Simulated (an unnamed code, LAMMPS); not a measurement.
**What do other settings change for Ga2O3 with crystalline order left by the classical run (95 atoms)?**

Density of this cell: 5.16 g/cm³. The cell holds 95 atoms: 38 Ga and 57 O. Its edges and angles: a = 10.465 Å, b = 10.465 Å, c = 10.465 Å, α = 90.0°, β = 90.0°, γ = 90.0°. 95 atoms (38 Fe, 57 O) placed at random at 4.44 g/cm³, melted at 5000 K for 10 ps at fixed volume with the Morse and Coulomb pair potential with partial charges (Pedone, Malavasi, Menziani, Cormack and Segre, J. Phys. Chem. B 110, 11780 (2006)). Quenched from 5000 K to 300 K at 50 K/ps and fixed volume, held 5 ps, then minimised at fixed cell. Then Fe was replaced by Ga and the cell scaled by 1.003 (the potential has no terms for the new elements, so the cell is a start for a DFT relaxation).

Geometry: as built.

Reference run: Kohn-Sham DFT, PBE, PAW (set soft_2), plane waves (unnamed code), cutoff 420 eV, Γ point, fermi-dirac smearing of 0.05 eV.

```
r.m.s. force component                           : 0.3339 eV/Å
pressure                                         : -15.03 GPa
gap (highest filled to lowest empty level) : 0.5587 eV
SCF cycles                                       : 10
time                                             : 16 s on 4 threads of Intel Xeon Platinum 8375C at 2.90GHz (Ice Lake), shared host
```

**Question.** The same geometry is run again with each of these changes. How far do the results move, and how long does each run take?
- functional HSE06
- functional r2SCAN (500 eV)
- functional LDA
- functional PBE0
- functional PBEsol
- basis.ecutwfc = "40.4 Ry"

Differences are against the plane-wave reference (Kohn-Sham DFT, PBE, PAW (set soft_2), plane waves), whose r.m.s. force component is 0.334 eV/Å. Energies are set beside the reference only for runs with its functional, potentials and electron count. Times are for 4 threads of Intel Xeon Platinum 8375C at 2.90GHz (Ice Lake), shared host. The reference's time includes grids, which some other runs skip.

```
                       run  Δ force, r.m.s. (meV/Å)  share of r.m.s. force (%)  Δ energy (meV/atom)  Δ pressure (GPa)  Δ gap (eV)  cycles     time  host memory (GiB)
                 reference                        -                          -                    -                 -           -      10     16 s                2.0
          functional HSE06                      117                       35.0                    -             -7.90        1.62      22  5.1 min                4.9
functional r2SCAN (500 eV)                     85.3                       25.5                    -             -7.63       0.543      10     36 s                3.7
            functional LDA                      107                       32.2                    -             -10.2     -0.0897      11     16 s                1.9
           functional PBE0                      118                       35.5                    -             -8.11        2.35      24  5.6 min                4.9
         functional PBEsol                     48.7                       14.6                    -             -5.37     -0.0586      11     17 s                2.0
 basis.ecutwfc = "40.4 Ry"                    0.762                      0.228                -4.74           -0.0074      0.0019      10     22 s                2.6
```

Among the changes of functional, dispersion, potentials or spin set against this reference, functional PBE0 moves the forces most, by 118 meV/Å r.m.s. (35 %). The setting basis.ecutwfc = "40.4 Ry" changes forces by 0.76 meV/Å r.m.s. The gap changes by +1.62 eV with HSE06. 

[Logs are printed without paths, hosts, clocks, repeated set-up lines and the standing remarks that a program may print on its own settings, such as how far it seeks lower states.]

[Hosts, paths, dates, database ids (printed as entryN), source tags and the programs' standing remarks are cut or masked in the printed files.]
